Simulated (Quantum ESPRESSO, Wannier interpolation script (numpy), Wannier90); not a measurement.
# Rh: Hall response at cheaper and tighter settings, part 2 of 2

Cheaper and tighter settings are run for Rh. Which results move, and what do they cost?

Quantum ESPRESSO and Wannier90; PBE, plane waves, spinors with spin–orbit coupling; Wannier interpolation.

So far, spin Hall conductivity: step 6 (sums over the zone) 886.

The database entry behind the starting cell differs from later determinations by our own check (an axis about 0.2 % short against later determinations), so it need not match the best structure at ambient conditions.

### Step 9. Interpolation on dense meshes

Level of this step: Wannier interpolation of PBE plane-wave DFT on spinors with spin-orbit coupling, PseudoDojo norm-conserving fully relativistic potentials; rigid bands, intrinsic parts (Wannier interpolation script (numpy)).

The same sums are made on Wannier90's model.

The input, berry.in:

```
seed = w
model = wannier90
reduce_mesh = true
fermi_energy = 22.79232
temperature = 300
threads = 4
electrons = 9
meshes = 42 42 42  96 96 96  144 144 144
outer_window = 14.64 65.16
frozen_window = 14.64 25.79
l_leaves_out = 2  # p shells of the metals
broadening = 0.2
```

Run with:

```
python berry.py berry.in
```

What it wrote:

```text
Wannier interpolation of Berry-phase quantities

 bands 38, functions 18, k-points 216 (6 6 6), neighbours 8
 states in the outer window: 30 to 36; frozen: 10 to 12
 subspace: Omega_I = 14.1592 A^2 [...]; least singular value of the projections 1.24e-01; [...]; share on the trial orbitals 0.9923
 total spread 23.0786 A^2
   n      centre (A)                     spread (A^2)
   1    0.0000    0.0000    0.0000     1.7042
   2    0.0000    0.0000    0.0000     1.7042
   3    0.0000    0.0000    0.0000     2.1009
   4    0.0000    0.0000    0.0000     2.1009
   5    0.0000    0.0000    0.0000     2.1010
   6    0.0000    0.0000    0.0000     2.1010
[...]
sums are averaged over 96 operations of the point group (48 with time reversal)
 Fermi level of the model for 9 electrons at 300 K: 22.8499 eV (+58 meV from the typed one)
 model ready after 5 s

 anomalous Hall conductivity at the Fermi level (S/cm)
   mesh            T = 0: yz          zx          xy    |  T: yz          zx          xy       seconds   points summed
   42   42   42          0.0         0.0         0.0  |         0.0         0.0         0.0      11.4     74088
   96   96   96          0.0         0.0         0.0  |         0.0         0.0         0.0       5.3     31320
  144  144  144          0.0         0.0         0.0  |         0.0         0.0         0.0      13.7     89208
 mesh 42 42 42: spin Hall z:xy x:yz y:zx    1007.1    1007.1    1007.1; orbital    3796.7    3796.7    3796.7; Nernst   0.000   0.000   0.000
 mesh 96 96 96: spin Hall z:xy x:yz y:zx    1015.0    1015.0    1015.0; orbital    3796.2    3796.2    3796.2; Nernst   0.000   0.000   0.000
 mesh 144 144 144: spin Hall z:xy x:yz y:zx    1016.0    1016.0    1016.0; orbital    3799.0    3799.0    3799.0; Nernst   0.000   0.000   0.000
 largest part removed by the averaging on the shifted mesh 42 42 42 (noise of model and mesh): ahc 0, shc 12, ohc 18

 at the Fermi level, T = 300 K: states below 9.000, density of states 1.273 /eV a cell
[...]
plasma energies xx yy zz (eV):    9.813    9.813    9.813
[...]
spin Hall conductivity ((hbar/e) S/cm); rows current, columns field
   x         0.0        0.0        0.0
             0.0        0.0     1016.0
             0.0    -1016.0        0.0
   y         0.0        0.0    -1016.0
             0.0        0.0        0.0
          1016.0        0.0        0.0
   z         0.0     1016.0        0.0
         -1016.0        0.0        0.0
             0.0        0.0        0.0
 orbital (atom-centred) Hall conductivity ((hbar/e) S/cm); rows current, columns field
   x         0.0        0.0        0.0
             0.0        0.0     3799.0
             0.0    -3799.0        0.0
   y         0.0        0.0    -3799.0
             0.0        0.0        0.0
          3799.0        0.0        0.0
   z         0.0     3799.0        0.0
         -3799.0        0.0        0.0
             0.0        0.0        0.0
[...]
done after 35 s
```

Run time: 36 s. Hardware: 4 threads of Arm Neoverse V1, shared host; peak memory 0.26 GiB; 2.2 min of CPU time.

Counting electrons on the dense mesh moves the Fermi energy by +58 meV from the typed one; the mesh and smearing of the self-consistent run and the miss of the model all enter. All sums of the script use the moved value.

The model follows the run's bands within 1.5 eV of the Fermi energy to 16 meV r.m.s. and 105 meV at worst, inside the 50 and 400 meV that were set as limits.

On the meshes from coarse to fine the spin Hall component z:xy at 300 K reads 1007, 1015 and 1016 (hbar/e) S/cm. The last step changes it by under 1 %, so at the Fermi energy the sum has settled for this model.

### Step 10. SCF on spinors, Quantum ESPRESSO

The chain is run anew with the cutoff, the self-consistent mesh, the Wannier mesh and the top of the frozen window raised together, so their effects aren't told apart.

The input, scf.in:

```
&control
  calculation = 'scf', prefix = 'w', outdir = './tmp', pseudo_dir = './pseudo'
/
&system
  ibrav = 0, nat = 1, ntyp = 1
  ecutwfc = 88
  occupations = 'smearing', smearing = 'fd', degauss = 0.003675
  nbnd = 29
  noncolin = .true., lspinorb = .true.
/
&electrons
  conv_thr = 1e-09, mixing_beta = 0.4, mixing_mode = 'plain', electron_maxstep = 100
/
CELL_PARAMETERS angstrom
 0.00000000 1.89785000 1.89785000
 1.89785000 0.00000000 1.89785000
 1.89785000 1.89785000 0.00000000
ATOMIC_SPECIES
 Rh 1.0 Rh.upf
ATOMIC_POSITIONS crystal
 Rh 0.00000000 0.00000000 0.00000000
K_POINTS automatic
 12 12 12 0 0 0
```

Run with:

```
OMP_NUM_THREADS=1 mpirun -n 4 pw.x -nk 4 -in scf.in > scf.out
```

What it wrote:

```text
[excerpt: banner, timings and solver notes left out]
[banner, memory and clock lines left out]
     bravais-lattice index     =            0
     lattice parameter (alat)  =       5.0720  a.u.
     unit-cell volume          =      92.2597 (a.u.)^3
     number of atoms/cell      =            1
     number of atomic types    =            1
     number of electrons       =        17.00
     number of Kohn-Sham states=           29
[...]
The total energy is F=E-TS. E is the sum of the following terms:
     one-electron contribution =     -49.55980948 Ry
     hartree contribution      =      37.58787756 Ry
     xc contribution           =     -37.86279090 Ry
     ewald contribution        =    -184.72827348 Ry
     convergence has been achieved in   8 iterations
     XML data file, charge density, pseudopotentials, collected wavefunctions
                                        0.00s GPU  (     596 calls)
                                        0.00s GPU  (     596 calls)
[key lines of the parts left out:]
!    total energy              =    -234.56359784 Ry
the Fermi energy is    22.8705 ev
```

Elapsed: 15 s, on 4 MPI ranks; 61 s of CPU time.

Numbers from this step:

```yaml
fermi_energy: 22.87 eV
```

The run, held to time reversal, converged; its Fermi energy lies at 22.87 eV on this program's zero.

Against the run before, the free energy moves by -32 meV an atom.

### Step 11. Wannier90

Wannier90 is run for this member, with up to 200 localisation steps.

The input, w.win:

```
num_wann = 18
num_bands = 38
exclude_bands = 1-8
dis_win_max = 65.15
dis_froz_max = 26.87
dis_num_iter = 200
dis_conv_tol = 1e-7
dis_mix_ratio = 0.8
num_iter = 200
conv_tol = 1e-6
conv_window = 4
num_print_cycles = 50
guiding_centres = true
spinors = true
spn_formatted = true
write_u_matrices = true
begin projections
f=0.000000,0.000000,0.000000:s;p;d
end projections
begin unit_cell_cart
ang
 0.00000000 1.89785000 1.89785000
 1.89785000 0.00000000 1.89785000
 1.89785000 1.89785000 0.00000000
end unit_cell_cart
begin atoms_frac
Rh 0.00000000 0.00000000 0.00000000
end atoms_frac
mp_grid = 8 8 8
begin kpoints
 0.0000000000 0.0000000000 0.0000000000
 0.0000000000 0.0000000000 0.1250000000
 0.0000000000 0.0000000000 0.2500000000
 ... (the rest of the uniform mesh)
end kpoints
```

Run with:

```
OMP_NUM_THREADS=1 mpirun -n 4 wannier90.x w > wannier90.out
```

What it wrote:

```text
[excerpt: banners, tables of k-points and intermediate centres left out]
                                    SYSTEM
                                    ------
                              Lattice Vectors (Ang)
                    a_1     0.000000   1.897850   1.897850
                    a_2     1.897850   0.000000   1.897850
                    a_3     1.897850   1.897850   0.000000
                   Unit Cell Volume:      13.67148  (Ang^3)
                        Reciprocal-Space Vectors (Ang^-1)
                    b_1    -1.655343   1.655343   1.655343
[...]
 All done: wannier90 exiting
```

This step gave:

```
gauge-invariant spread : 14.76 Å²
diagonal spread        : 4.81e-4 Å²
off-diagonal spread    : 9.143 Å²
total spread           : 23.91 Å²
```

Interpolated by postw90 (geninterp) along a path through the zone, the model misses the run's bands near the Fermi energy by 8.2 meV r.m.s. (49 meV at most).

### Step 12. Interpolation on dense meshes

The same sums are made on Wannier90's model.

The input, berry.in:

```
seed = w
model = wannier90
reduce_mesh = true
fermi_energy = 22.87049
temperature = 300
threads = 4
electrons = 9
meshes = 48 48 48  96 96 96  144 144 144
outer_window = 14.64 65.15
frozen_window = 14.64 26.87
l_leaves_out = 2  # p shells of the metals
broadening = 0.2
```

Run with:

```
python berry.py berry.in
```

What it wrote:

```text
Wannier interpolation of Berry-phase quantities

 bands 38, functions 18, k-points 512 (8 8 8), neighbours 8
 states in the outer window: 30 to 36; frozen: 10 to 12
 subspace: Omega_I = 14.7634 A^2 [...]; least singular value of the projections 1.21e-01; [...]; share on the trial orbitals 0.9929
 total spread 23.9068 A^2
   n      centre (A)                     spread (A^2)
   1    0.0000    0.0000    0.0000     1.7507
   2    0.0000    0.0000    0.0000     1.7507
   3    0.0000    0.0000    0.0000     2.2039
   4    0.0000    0.0000    0.0000     2.2039
   5    0.0000    0.0000    0.0000     2.2039
   6    0.0000    0.0000    0.0000     2.2039
[...]
sums are averaged over 96 operations of the point group (48 with time reversal)
 Fermi level of the model for 9 electrons at 300 K: 22.8440 eV (-27 meV from the typed one)
 model ready after 17 s

 anomalous Hall conductivity at the Fermi level (S/cm)
   mesh            T = 0: yz          zx          xy    |  T: yz          zx          xy       seconds   points summed
   48   48   48          0.0         0.0         0.0  |         0.0         0.0         0.0      20.9    110592
   96   96   96          0.0         0.0         0.0  |         0.0         0.0         0.0       7.1     36864
  144  144  144          0.0         0.0         0.0  |         0.0         0.0         0.0      14.8     99840
 mesh 48 48 48: spin Hall z:xy x:yz y:zx     974.0     974.0     974.0; orbital    3823.4    3823.4    3823.4; Nernst   0.000   0.000   0.000
 mesh 96 96 96: spin Hall z:xy x:yz y:zx     974.7     974.7     974.7; orbital    3823.6    3823.6    3823.6; Nernst   0.000   0.000   0.000
 mesh 144 144 144: spin Hall z:xy x:yz y:zx     977.9     977.9     977.9; orbital    3824.0    3824.0    3824.0; Nernst   0.000   0.000   0.000
 largest part removed by the averaging on the shifted mesh 48 48 48 (noise of model and mesh): ahc 0, shc 11, ohc 13

 at the Fermi level, T = 300 K: states below 9.000, density of states 1.276 /eV a cell
[...]
plasma energies xx yy zz (eV):    9.817    9.817    9.817
[...]
spin Hall conductivity ((hbar/e) S/cm); rows current, columns field
   x         0.0        0.0        0.0
             0.0        0.0      977.9
             0.0     -977.9        0.0
   y         0.0        0.0     -977.9
             0.0        0.0        0.0
           977.9        0.0        0.0
   z         0.0      977.9        0.0
          -977.9        0.0        0.0
             0.0        0.0        0.0
 orbital (atom-centred) Hall conductivity ((hbar/e) S/cm); rows current, columns field
   x         0.0        0.0        0.0
             0.0        0.0     3824.0
             0.0    -3824.0        0.0
   y         0.0        0.0    -3824.0
             0.0        0.0        0.0
          3824.0        0.0        0.0
   z         0.0     3824.0        0.0
         -3824.0        0.0        0.0
             0.0        0.0        0.0
[...]
done after 60 s
```

Elapsed: 60 s, on 4 threads; peak memory 0.5 GiB; 3.7 min of CPU time.

Counting electrons on the dense mesh moves the Fermi energy by -27 meV from the typed one; the mesh and smearing of the self-consistent run and the miss of the model all enter. All sums of the script use the moved value.

The model follows the run's bands within 1.5 eV of the Fermi energy to 8.2 meV r.m.s. and 49 meV at worst, inside the 50 and 400 meV that were set as limits.

On the meshes from coarse to fine the spin Hall component z:xy at 300 K reads 974, 975 and 978 (hbar/e) S/cm. The last step changes it by under 1 %, so at the Fermi energy the sum has settled for this model.

### Step 13. Trends

```
                                   run  spin Hall conductivity ((hbar/e) S/cm)  miss along the path near the Fermi energy, r.m.s. (eV)
      898 eV, SCF 8×8×8, Wannier 5×5×5                                     886                                                   0.026
   1020.4 eV, SCF 9×9×9, Wannier 6×6×6                                    1016                                                  0.0163
1197.3 eV, SCF 12×12×12, Wannier 8×8×8                                     978                                                  0.0082
```

The runs together, line z:xy. The spin Hall conductivity, z:xy by shift of the Fermi energy, zero at the neutral filling; values in (hbar/e) S/cm:

```
shift of the Fermi energy (eV)  898 eV, SCF 8×8×8, Wannier 5×5×5  1020.4 eV, SCF 9×9×9, Wannier 6×6×6  1197.3 eV, SCF 12×12×12, Wannier 8×8×8
                         -1.50                              -200                                 -179                                    -176
                         -1.40                              -164                                 -144                                    -140
                         -1.35                              -154                                 -134                                    -129
                         -1.25                              -156                                 -139                                    -133
                         -1.20                              -182                                 -173                                    -165
                         -1.10                              -305                                 -288                                    -280
                         -1.00                              -269                                 -206                                    -211
                         -0.95                              -176                                 -122                                    -121
                         -0.85                             -61.9                                -20.7                                   -15.4
                         -0.75                              17.3                                 57.6                                      59
                         -0.70                              55.7                                 95.5                                      94
                         -0.60                               135                                  173                                     164
                         -0.55                               177                                  213                                     198
                         -0.45                               265                                  296                                     262
                         -0.35                               362                                  372                                     352
                         -0.30                               412                                  426                                     409
                         -0.20                               515                                  570                                     548
                         -0.10                               670                                  762                                     733
                         -0.05                               769                                  880                                     848
                          0.00                               886                                 1016                                     978
                          0.05                              1021                                 1157                                    1117
                          0.10                              1170                                 1296                                    1257
                          0.20                              1460                                 1473                                    1452
                          0.30                              1620                                 1447                                    1459
                          0.35                              1638                                 1401                                    1422
                          0.45                              1598                                 1374                                    1389
                          0.55                              1454                                 1311                                    1314
                          0.60                              1324                                 1213                                    1205
                          0.70                              1029                                  962                                     953
                          0.75                               937                                  884                                     881
                          0.85                               752                                  717                                     718
                          0.95                               574                                  548                                     550
                          1.00                               489                                  467                                     468
                          1.10                               364                                  346                                     348
                          1.20                               312                                  296                                     298
                          1.25                               294                                  279                                     282
                          1.35                               263                                  251                                     253
                          1.40                               250                                  239                                     241
                          1.50                               227                                  218                                     219
```

### Step 14. Outcome

| Quantity | Value |
| --- | --- |
| spin Hall conductivity z:xy, 898 eV, SCF 8×8×8, Wannier 5×5×5 | 886 (hbar/e) S/cm |
| spin Hall conductivity z:xy, 1020.4 eV, SCF 9×9×9, Wannier 6×6×6 | 1016 (hbar/e) S/cm |
| spin Hall conductivity z:xy, 1197.3 eV, SCF 12×12×12, Wannier 8×8×8 | 978 (hbar/e) S/cm |

In words: From the first to the last of the runs compared the spin Hall conductivity goes from 886 to 978 (hbar/e) S/cm; the last two runs agree within 4 %. Only the intrinsic part is computed; wherever there are carriers, scattering adds side-jump and skew parts of either sign.

[Logs and program files are shortened in this print: banners, set-up blocks, solver, clock and traceback lines can be left out without a mark of their own.]

[Logs are printed without paths, hosts, clocks, repeated set-up lines and the standing remarks that a program may print on its own settings, such as how far it seeks lower states.]

[Hosts, paths, dates, database ids (printed as entryN), source tags and the programs' standing remarks are cut or masked in the printed files.]

[Where a cell is said to come from a database of computed structures, the database is the Materials Project.]

[Lattice constants of own cells that a recipe calls measured were typed without a cited source.]

[This study's Quantum ESPRESSO runs used version 7.5.]
